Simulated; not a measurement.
# The (100) face of LiPd (12-atom slab): surface electronic structure, part 2 of 3

Wanted: the bands by layer, the work function or ionisation potential, and valence spectra of the (100) face of LiPd (12-atom slab).

DFT, PBEsol, plane-wave PAW, default files, scalar-relativistic (the session's first sound run).

So far, work function, upper face (eV): step 3 (relaxation) 4.62.

## Step 4: Bands by layer

The main run: bands along the zone's path, each state's share in the top and middle regions, the DOS and the planar potential.

input.yaml reads:

```yaml
crystal:
  lattice:
    - [2.7673, 0.0, 0.0]
    - [0.0, 4.1306, 0.0]
    - [0.0, 0.0, 26.7816111994]
  atoms:
    - { symbol: Pd, position: [0.260204862, 0.5, 0.7275795163] }
    - { symbol: Li, position: [0.760204862, 0.0, 0.7153357884] }
    - { symbol: Pd, position: [0.760204862, 0.5, 0.6426192329] }
    - { symbol: Li, position: [0.260204862, 0.0, 0.6213918332] }
    - { symbol: Pd, position: [0.260204862, 0.5, 0.5563968712] }
    - { symbol: Li, position: [0.760204862, 0.0, 0.5303439145] }
    - { symbol: Pd, position: [0.760204862, 0.5, 0.4686718225] }
    - { symbol: Li, position: [0.260204862, 0.0, 0.440343343] }
    - { symbol: Pd, position: [0.260204862, 0.5, 0.380686685] }
    - { symbol: Li, position: [0.760204862, 0.0, 0.350858357] }
    - { symbol: Pd, position: [0.760204862, 0.5, 0.2912017] }
    - { symbol: Li, position: [0.260204862, 0.0, 0.261373371] }
kpoints:
  mp_grid: { grid: [14, 10, 1] }
scf:
  occupations: { method: fermi_dirac, width: 0.05 }
  n_extra_bands: 11
hamiltonian:
  xc: pbesol
  pseudopotentials: { kind: paw }
output:
  forces: true
  write_potential: true
  volumetric_format: []
  dos:
    projected: true
    de: 0.05
    e_range: [-30, 12]
    method: { smearing: { sigma: 0.15, scheme: gaussian } }
  eigenstates:
    kpoints:
      - [0.5, 0.0, 0.0]
      - [0.45, 0.0, 0.0]
      - [0.4, 0.0, 0.0]
      - [0.35, 0.0, 0.0]
      - [0.3, 0.0, 0.0]
      - [0.25, 0.0, 0.0]
      # [... 28 more points ...]
      - [0.5, 0.125, 0.0]
      - [0.5, 0.0625, 0.0]
    e_range: [-8.0, 4.0]
    unfold:
      supercell_matrix: [[1, 0, 0], [0, 1, 0], [0, 0, 1]]
      layers:
        axis: 3
        edges: [0.112017, 0.365773, 0.398902, 0.590051, 0.632005, 0.876935]
efield:
  axis: 3
  dipole_correction: true
```

Command:

```
dft run input.yaml --threads 4 --pin off --max-ram 14336MiB --backend cpu --events-out ev --progress --plain --runs-dir out
```

Numbers of over 12 decimals in the logs are rounded to 6 here.

Output:

```text
[...]
Crystal: 12 atoms, lattice volume = 306.130 Å³
Basis set: ecut = 420 eV, 6041 PW (Γ), exchange–correlation on 40×60×360 points (8 copies of the dense FFT grid, shifted against one another)
Bands: 74, of which v1, the nominal top of the filled ones, is band 63 counted from 1 (62 counted from 0)
Symmetry: 4 space group operations
[...]
k-points: 48 of 140
[...]
SCF iter   1: F=—  HF=-42660.852921 eV  |F-HF|=—  |Δ(HF+E_count)|=         —  Δρ=6.23e-3  dr2=1.17e0  ethr=1.77e-3  p=-0.034 e·Å  D=-1.99e-2 V/Å  ΔV_dip=0.53 eV  dr2_dipole=1.01e0  V_vac-E_F(+/−)=4.47/3.93 eV  ⟨swp⟩=8.5  Hψ=15278  notcnv=0  defer=39
[...]
SCF iter   9: F=-42660.820482 eV  HF=-42660.820482 eV  |F-HF|=8.79e-9  |Δ(HF+E_count)|=   2.27e-7  Δρ=2.70e-6  dr2=3.53e-8  ethr=7.94e-11  p=-0.063 e·Å  D=-3.72e-2 V/Å  ΔV_dip=1.00 eV  dr2_dipole=6.82e-11  V_vac-E_F(+/−)=4.65/3.65 eV  ⟨swp⟩=19.0  Hψ=27063  notcnv=0
SCF 1 converged in 9 iterations: F = -42660.820482 eV  dr2 = 3.53e-8
[...]
efield: sawtooth ramp at fractional position 0.9445 (kept from the solve that this one continues, or follows in the run), width 0.1000; the density the first Hamiltonian is built on has a dipole p = -0.063 e·Å; the dipole correction subtracts the counter field D = -3.72e-2 V/Å, which shifts the + side's vacuum level by +1.00 eV against the − side's; the planar-averaged density in the ramp window peaks in size at 9.6e-6 e/Å³
[...]
SCF converged after 9 iterations
Free energy (F): -42660.820482 eV
[...]
Internal energy: -42660.792494 eV  (E = F + TS)
E sigma→0 (E₀):  -42660.806488 eV
Entropy (-TS):   -0.027988 eV (-2.332 meV/atom)
Fermi energy:    4.415620 eV
Dipole field:    D = -0.037162 V/Å  (p = -0.062870 e·Å, saw-weighted, corrected)
Work function:   Φ+ = 4.6480 eV   Φ− = 3.6526 eV
[...]
--- Forces (eV/Å), atoms counted from 1 ---
  atom   1  Pd     0.00000000    -0.00000000    -0.03419352
  atom   2  Li     0.00000000     0.00000000     0.00300748
  atom   3  Pd     0.00000000    -0.00000000    -0.00902194
  atom   4  Li     0.00000000     0.00000000     0.01530970
  atom   5  Pd     0.00000000    -0.00000000    -0.00976855
  atom   6  Li     0.00000000     0.00000000     0.00752989
  atom   7  Pd     0.00000000     0.00000000     0.01127269
  atom   8  Li     0.00000000     0.00000000     0.02650601
  atom   9  Pd     0.00000000    -0.00000000    -0.17319839
  atom  10  Li     0.00000000    -0.00000000    -0.02165649
  atom  11  Pd     0.00000000     0.00000000     0.46098425
  atom  12  Li     0.00000000    -0.00000000    -0.27678225
  max |Σ_I F_I| component: 1.11e-5 eV/Å
--- Band table (eV; the first three rows and the last of 48) ---
  k-point 0: bands = [... 59 lower, 3.4258, 3.5390, 3.5429, 3.5645, 4.1549, 4.5247, 4.5659, 5.1950, ... 7 higher]
  k-point 1: bands = [... 59 lower, 3.4192, 3.5401, 3.5565, 3.5862, 4.1556, 4.5250, 4.6389, 5.2780, ... 7 higher]
  k-point 2: bands = [... 59 lower, 3.4022, 3.5355, 3.5428, 3.7073, 4.1573, 4.5257, 4.8483, 4.9937, ... 7 higher]
  k-point 47: bands = [... 59 lower, 4.3260, 5.8887, 5.9754, 6.0785, 6.2491, 6.3199, 6.4326, 6.4539, ... 7 higher]
```

Wall time 56 s (4 threads of Arm Neoverse V2, shared host); peak memory 1.4 GiB.

Numbers from this step:

- free energy: -42660.8205 eV
- energy at zero smearing: -42660.8065 eV
- smearing term TS: 0.02799 eV
- Fermi energy: 4.416 eV
- zero of energy: Fermi level
- share of occupied states in no projected shell: 0.0453 of the occupied states in the window
- DOS at the Fermi level: 3.560 states/eV/cell
- work function, upper face: 4.648 eV
- work function, lower face: 3.652 eV

A(k,E), total over k along the path and E. Zero: Fermi level.

Values in eV⁻¹, 12 rows by 16 columns, each cell a mean:
```
 2.0  1.3  1.2  1.3  1.2  1.2  1.3  1.5  1.9  1.7  1.9  2.3  4.9  3.4  2.0  1.9
 2.6  1.1  1.2  1.5  1.3  1.5  2.1  2.2  2.0  2.1  2.1  4.3  6.1  5.1  4.2  3.8
 2.4  1.3  1.2  1.5  1.8  2.5  2.9  2.5  2.5  2.6  3.2  3.2  1.2  1.2  1.6  2.0
 2.6  2.7  1.6  2.3  3.4  3.4  4.1  4.7  4.4  3.5  2.7  2.8  2.6  2.4  2.3  2.3
 4.3  5.4  5.3  6.7  7.9  7.8  7.6  8.3  8.0  6.4  6.6  6.1  5.7  4.4  4.1  4.2
 6.7  7.0  8.3  8.3  7.2  7.5  8.7  9.9 10.4 11.2 10.3  9.3  9.6 10.5  8.5  6.9
 8.3 10.1 10.8  8.5  7.5  7.4  7.0  6.8  6.9  7.5  7.1  4.7  3.5  4.0  6.5  7.9
 7.2  6.8  7.0  6.6  5.7  5.5  5.2  4.4  4.8  6.6  7.1  7.1  7.2  7.2  7.2  7.2
 2.9  2.6  2.5  3.1  3.7  3.8  3.8  3.8  3.5  2.5  2.0  2.7  3.0  3.0  3.0  3.0
 0.5  0.4  0.6  1.5  2.0  1.9  1.7  1.5  1.3  0.6  0.4  0.4  0.5  0.5  0.5  0.5
 0.2  0.2  0.2  0.3  0.5  0.4  0.3  0.3  0.3  0.2  0.2  0.2  0.2  0.2  0.2  0.2
 0.1  0.1  0.1  0.1  0.2  0.2  0.1  0.1  0.1  0.1  0.1  0.1  0.1  0.1  0.1  0.1
```
Columns: k along the path (Å⁻¹) from 0 to 3.79 (not evenly spaced); rows upwards: E (eV) from -7.7 to 2.97.

A(k,E), top over k along the path and E. Zero: Fermi level.

Ten even steps from '0' (0.02 eV⁻¹) to '9' (3.77 eV⁻¹), each cell a mean:
```
0200110001000000013322211111343210000
3100011000010100122221011123654333333
3100001100001011210110111124333333333
1100000111001222111111112223111111111
0211001011222221111111122120000000000
0120100111222222222212221120000000000
2222111122222223333333111322222222222
1123322344444444444443223333322211111
5555555677666666688876668777766555555
4444556655555667888899988877888865444
4455788776666776666667886444444676544
5556777666665555445544455422111234555
6677777544333323322234555555444455566
5554455543333333222234554444445555555
3322222333333333333333222233333333333
1111111122222222222221100111111111111
0000000111111111111110000000000000000
0000000000000000000000000000000000000
0000000000000000000000000000000000000
0000000000000000000000000000000000000
0000000000000000000000000000000000000
0000000000000000000000000000000000000
```
Columns: k along the path (Å⁻¹) from 0 to 3.79 (not evenly spaced); rows upwards: E (eV) from -7.7 to 2.97.

A(k,E), middle over k along the path and E. Zero: Fermi level.

Ten even steps from '_' (0.04 eV⁻¹) to '@' (4.64 eV⁻¹), each cell a mean:
```
______________..____________....__________..____........::--::::__________
__....__________..________..__....____________........::====--....________
::..__________..__....______........__......::......::--**++====----::::::
==..____________..____............::::::..........::--++::::::------======
..::______________......................::....::::::--..__________........
__....__..____..__........::::::::::::::....::::::..::____________________
::::::..____..__............::::--------::::::....::..::::::::::::::::::::
....::::::......::::----------------------::....::::::....................
::::----====--==++************++**********++==++++==--------::::::::::::::
====++++==--++****++++++++++****##################%%@@@@%%%%%%**++========
++++====++++****++========++++**********##########++++****##%%@@@@##**++++
++++++**##%%##++****######%%##****##%%%%##++++**====--::::::::::==****++++
****##%%@@%%%%##**++++====----====------==++**++====--::::::::::----==++**
**********####**++++++++++++++==--::::----++######**++++++++++++++********
--------------==------------------------====--======++++++++++++========--
------------....------------------------::::::....::----------------------
....________::..........................::..__________________............
______________..........................__________________________________
__________________........________________________________________________
__________________________________________________________________________
__________________________________________________________________________
__________________________________________________________________________
```
Columns: k along the path (Å⁻¹) from 0 to 3.79 (not evenly spaced); rows upwards: E (eV) from -7.7 to 2.97.

A(k,E), bottom over k along the path and E. Zero: Fermi level.

Values in eV⁻¹, 12 rows by 16 columns, each cell a mean:
```
0.81 0.49 0.34 0.36 0.41 0.37 0.29 0.29 0.35 0.37 0.39 0.44 0.95 0.75 0.80 0.85
0.45 0.30 0.37 0.37 0.31 0.40 0.46 0.49 0.54 0.47 0.51 1.11 1.58 1.33 0.79 0.59
0.59 0.32 0.33 0.45 0.42 0.61 0.92 0.71 0.59 0.65 0.87 0.83 0.31 0.31 0.46 0.58
0.54 0.56 0.38 0.55 0.92 0.90 1.00 1.12 1.05 0.87 0.62 0.58 0.49 0.46 0.46 0.46
0.90 1.16 1.06 1.58 1.87 1.84 1.80 1.98 1.80 1.31 1.30 1.21 1.16 0.90 0.85 0.87
1.58 1.65 2.17 1.83 1.49 1.50 1.65 2.12 2.50 2.71 2.46 2.09 2.12 2.36 1.97 1.62
2.06 2.48 2.37 1.84 1.57 1.64 1.68 1.40 1.30 1.69 1.73 1.17 0.85 0.98 1.56 1.96
1.33 1.16 1.14 1.20 1.10 1.06 1.03 1.04 1.15 1.18 1.19 1.44 1.56 1.52 1.43 1.37
0.35 0.30 0.41 0.62 0.78 0.78 0.74 0.66 0.55 0.34 0.22 0.30 0.35 0.36 0.36 0.36
0.07 0.07 0.09 0.24 0.36 0.33 0.24 0.19 0.16 0.08 0.06 0.07 0.07 0.07 0.07 0.07
0.03 0.03 0.04 0.05 0.08 0.07 0.06 0.05 0.05 0.04 0.03 0.03 0.03 0.03 0.03 0.03
0.02 0.02 0.02 0.03 0.03 0.03 0.03 0.03 0.03 0.02 0.02 0.02 0.02 0.02 0.02 0.02
```
Columns: k along the path (Å⁻¹) from 0 to 3.79 (not evenly spaced); rows upwards: E (eV) from -7.7 to 2.97.

Peaks of A(k,E) at the labelled points: for each region the eleven nearest the zero at most, each over 6 % of that point's highest, and the highest may be left out; weight and spread sum the levels within three half widths or 0.3 eV, so near peaks share levels. Peaks of the spectral function, the first 40 of 144 rows:

```tsv
point	weight on	E (eV)	A (1/eV)	weight near the peak	rms spread of levels (eV)
X	total	-4.58	4.2	4	0.265
X	total	-4.02	5.53	8	0.419
X	total	-3.38	9.465	11	0.322
X	total	-2.8	10	10	0.289
X	total	-2	8.214	8	0.296
X	total	-1.64	6.938	10	0.37
X	total	-0.18	3.789	2	0.025
X	total	1.46	4.886	5	0.245
X	total	2.2	2.892	3	0.291
X	top	-4.58	0.801	0.85	0.258
X	top	-4.02	1.407	1.763	0.384
X	top	-3.28	2.95	3.081	0.3
X	top	-2.82	2.182	3.149	0.352
X	top	-2.48	2.362	2.411	0.306
X	top	-2.04	1.815	2.331	0.372
X	top	-1.26	2.402	2.117	0.203
X	top	-0.18	1.152	0.613	0.025
X	top	1.78	1.467	1.863	0.305
X	top	2.18	1.737	1.573	0.21
X	middle	-4.58	2.273	1.766	0.246
X	middle	-3.68	3.177	3.223	0.266
X	middle	-2.82	3.963	2.939	0.224
X	middle	-1.98	3.527	2.865	0.217
X	middle	-0.18	1.434	0.784	0.025
X	middle	1.46	2.261	2.147	0.217
X	bottom	-4.04	1.025	0.868	0.356
X	bottom	-3.2	2.423	3.057	0.32
X	bottom	-2.7	2.396	2.085	0.232
X	bottom	-1.98	1.869	1.714	0.209
X	bottom	-1.66	1.805	2.026	0.329
X	bottom	-1.08	1.225	1.404	0.275
X	bottom	-0.18	0.729	0.367	0.024
X	bottom	1.1	1.143	0.945	0.169
X	bottom	2.48	1.623	0.985	0.006
Γ	total	-3.32	7.024	8	0.333
Γ	total	-2.6	9.034	9	0.243
Γ	total	-2.36	8.672	10	0.298
Γ	total	-1.5	8.764	9	0.279
Γ	total	-0.98	9.812	10	0.253
Γ	total	-0.26	3.526	4	0.402
```

The DOS has structure finer than the step of the table below, so its rows give means over 0.5 eV, whole bins alone (the curve runs from -7.67 to 2.73 eV). Peaks (eV: height): total -3.38: 20.2, -2.27: 22.0, -1.68: 21.9, 1.43: 5.45; Pd 4d -3.38: 18.2, -2.17: 19.7, -1.68: 20.2; Li 2s -4.38: 1.29, -3.38: 1.70, 0.82: 1.74, 1.43: 1.83; Pd 5p* -2.27: 0.624, 1.43: 1.47, 2.33: 1.68; Li 2p* -2.27: 0.598, 1.43: 1.46, 2.33: 1.68.

* holds the states left over by the projection beside any projected weight of its own, shared among the starred shells. DOS against E, zero at the Fermi level; means over each step; values in states/eV/cell:

```tsv
E (eV)	total	Pd 4d	Li 2s	Pd 5p*	Li 2p*	Pd 5s
-6.5	0	0	8.8e-6	0	0	1.0e-6
-6.0	0.129	0.0177	0.0933	0.00428	0.00400	0.0102
-5.5	0.946	0.217	0.517	0.0831	0.0798	0.0495
-5.0	1.69	0.562	0.792	0.141	0.134	0.0632
-4.5	6.63	5.03	1.10	0.216	0.204	0.0871
-4.0	10.2	8.64	1.08	0.230	0.211	0.0648
-3.5	18.2	16.5	1.35	0.169	0.142	0.0271
-3.0	15.2	13.5	1.26	0.224	0.199	0.0223
-2.5	18.4	16.4	1.04	0.465	0.445	0.0223
-2.0	20.6	18.6	0.915	0.549	0.529	0.0178
-1.5	20.1	18.7	0.626	0.385	0.374	0.00990
-1.0	11.8	10.7	0.562	0.249	0.240	0.00523
-0.5	5.38	4.04	0.828	0.258	0.250	0.00576
0.0	4.10	2.57	0.897	0.317	0.311	0.00616
0.5	3.71	1.15	1.55	0.505	0.498	0.00767
1.0	3.80	0.720	1.48	0.800	0.794	0.00614
1.5	4.74	0.587	1.52	1.31	1.31	0.00599
2.0	4.43	0.406	1.14	1.44	1.44	0.00414
```

This run's widths, added to any smearing of the DOS itself: Gaussian 0.45 eV, Lorentzian 0.1 eV. The intensity by binding energy, zero at the Fermi level; values in % of the maximum within 13 eV:

```tsv
binding energy (eV)	21.2 eV	40.8 eV	1486.7 eV	5414.7 eV
-1.0	0.681	0.689	0.668	0.664
-0.5	1.46	1.49	1.42	1.41
0.0	12.4	12.7	11.8	11.7
0.5	26.6	27.7	25.5	25.2
1.0	62.7	67.8	60.5	59.4
1.5	98.1	99.6	97.5	97.1
2.0	99.6	99.6	99.7	99.7
2.5	85.9	81.8	87.0	87.6
3.0	74.5	70.5	75.2	75.5
3.5	81.9	74.9	83.1	83.5
4.0	49.3	45.1	49.4	49.6
4.5	28.0	25.0	27.5	27.6
5.0	6.91	5.90	6.34	6.53
5.5	2.51	1.98	2.14	2.30
6.0	0.870	0.724	0.772	0.815
6.5	0.423	0.392	0.415	0.419
7.0	0.304	0.286	0.301	0.303
7.5	0.234	0.221	0.233	0.234
```

Maxima picked by a test of local sharpness, so broad peaks and shoulders can be missing; peaks within 0.45 eV of a curve's cut are left out. Valence peaks, by row:

```tsv
photon energy (eV)	binding energy (eV)	height (% of the maximum within 13 eV)	main shell	its share (%)
21.2	3.35	84.34	Pd 4d	98.5
21.2	2.1	100	Pd 4d	98.97
21.2	1.65	99.71	Pd 4d	99.23
40.8	3.3	78.58	Pd 4d	99.62
40.8	2.05	99.88	Pd 4d	99.76
40.8	1.55	100	Pd 4d	99.83
1487	3.4	85.42	Pd 4d	99.88
1487	2.1	100	Pd 4d	99.85
1487	1.7	99.82	Pd 4d	99.88
5415	3.4	85.81	Pd 4d	99.7
5415	2.1	100	Pd 4d	99.55
```

The planar mean, electrostatic potential oscillates, so the rows of the table below give means over windows of 2.38 Å about each position, cut where the curve ends. Its maxima inside the range that stand out by 2 % of the span (Å: eV): 8.8: -0.128, 11.2: -0.218, 13.5: 0.0687, 15.9: 0.415, 18.3: 1.04, 25.3: 4.65. Its minima: 7.7: -10.5, 10.1: -10.6, 12.5: -10.7, 14.7: -11.1, 17.1: -11.9, 19.3: -13.0.

From the Fermi level. Table of planar mean, electrostatic potential by z; means over each step:

```tsv
z (Å)	planar mean, electrostatic potential (eV)
1.19	3.76
3.57	3.64
5.95	1.19
8.33	-5.50
10.71	-5.62
13.09	-5.61
15.47	-5.67
17.85	-5.57
20.23	-3.09
22.61	4.61
24.99	4.59
```

Shapes are the site's partial DOS without matrix elements, which overweights lines from ligand s bands. The intensity, Pd L-beta2 by emission energy less the core level's binding energy, zero at the Fermi level; read off at these points:

emission energy less the core level's binding energy (eV), intensity, Pd L-beta2 (% of the unpolarised maximum) and a bar:
```
    -7.50        8.5 
    -7.00       10.7 #
    -6.50       13.8 ##
    -6.00       18.5 ###
    -5.50       25.8 ######
    -5.00       36.6 #########
    -4.50       51.4 ##############
    -4.00       68.2 ####################
    -3.50       83.3 #########################
    -3.00       93.6 ############################
    -2.50       99.2 ##############################
    -2.28      100.0 ##############################
    -2.00       99.0 ##############################
    -1.50       90.6 ###########################
    -1.00       74.6 ######################
    -0.50       56.1 ################
     0.00       40.0 ##########
     0.50       28.0 ######
     1.00       19.9 ####
```

Sums over each group's atoms; left-over states aren't shared out by site. Site centres, by row:

```tsv
group	element	shell	occupied states	centre of occupied part (eV)	centre up to the window's top (eV)
layer 1	Pd	5s	0.0286	-3.45	-2.988
layer 1	Pd	4d	9.607	-2.054	-1.964
layer 2	Li	2s	0.9113	-2.577	-0.9547
layer 3	Pd	5s	0.03401	-4.258	-3.904
layer 3	Pd	4d	9.527	-2.571	-2.445
middle	Pd	5s	0.06823	-4.295	-3.945
middle	Pd	4d	19.07	-2.586	-2.459
middle	Li	2s	1.808	-3.221	-1.549
other layers	Li	2s	2.584	-2.922	-1.236
other layers	Pd	5s	0.06352	-3.962	-3.59
other layers	Pd	4d	19.2	-2.388	-2.285
```

Window up to 2.7 eV. Shell moments, by row:

```tsv
element	shell	occupied states an atom	centre of occupied part (eV)	rms width of occupied part (eV)	centre up to the window's top (eV)	rms width up to the window's top (eV)
Pd	5s	0.03239	-4.055	1.257	-3.677	1.832
Pd	5p*	0.2629	-2.397	1.421	0.3227	2.218
Pd	4d	9.567	-2.428	1.09	-2.316	1.239
Li	2s	0.8839	-2.965	1.529	-1.289	2.432
Li	2p*	0.2492	-2.372	1.425	0.379	2.191
```

Shapes are the site's partial DOS without matrix elements, which overweights lines from ligand s bands. Emission peaks, by row:

```tsv
line	energy (eV)	height (%)
Pd L-beta2	-2.25	100
```

The spectra weight each projected shell by its atomic cross section (Dirac–Hartree–Slater) and angular factor, for unpolarised light with the analyser at 54.7° from the beam. Broadening, on top of any smearing of the DOS itself: a Gaussian of 0.45 eV and a Lorentzian of 0.1 eV plus 0 times the binding energy (full widths), Fermi edge at 20 K. Each atom is damped by exp[−depth/(λ cos θ)], θ = 0° from the normal, λ from the universal curve. Curves are cut 10 eV under the photon energy, above any shell that the free atom's threshold puts out of reach, or at the lower edge of the window: 7.7 eV at 21.2 eV, 7.7 eV at 40.8 eV, 7.7 eV at 1486.7 eV and 7.7 eV at 5414.7 eV. A star in tables and legends marks shells that hold the states left over by the projection (4.5 % of the filled ones), a stand-in for orbitals that the files don't project on. Dipole terms alone, which is rough above 3 keV; no background, satellites or final-state effects.

How the area divides among the shells (%):

```tsv
shell	21.2 eV	40.8 eV	1486.7 eV	5414.7 eV
Pd 4d	98.4	99.6	99.8	99.4
Li 2s	1.5	0.4	0.1	0.1
```

Cross sections used, in Mb an electron:

```tsv
shell	21.2 eV	40.8 eV	1486.7 eV	5414.7 eV
Pd 4d	2.7	3.1	0.0016	2.7e-5
Li 2s	0.47	0.14	1.1e-5	1.7e-7
```

(Continued in part 3 of 3.)

[Logs are printed without paths, hosts, clocks, repeated set-up lines and the standing remarks that a program may print on its own settings, such as how far it seeks lower states.]

[Hosts, paths, dates, database ids (printed as entryN), source tags and the programs' standing remarks are cut or masked in the printed files.]

[Maps of the electrostatic potential energy from the program leave out the sawtooth potential of an applied field or a dipole correction, so their vacuum need not be flat; work functions include it.]
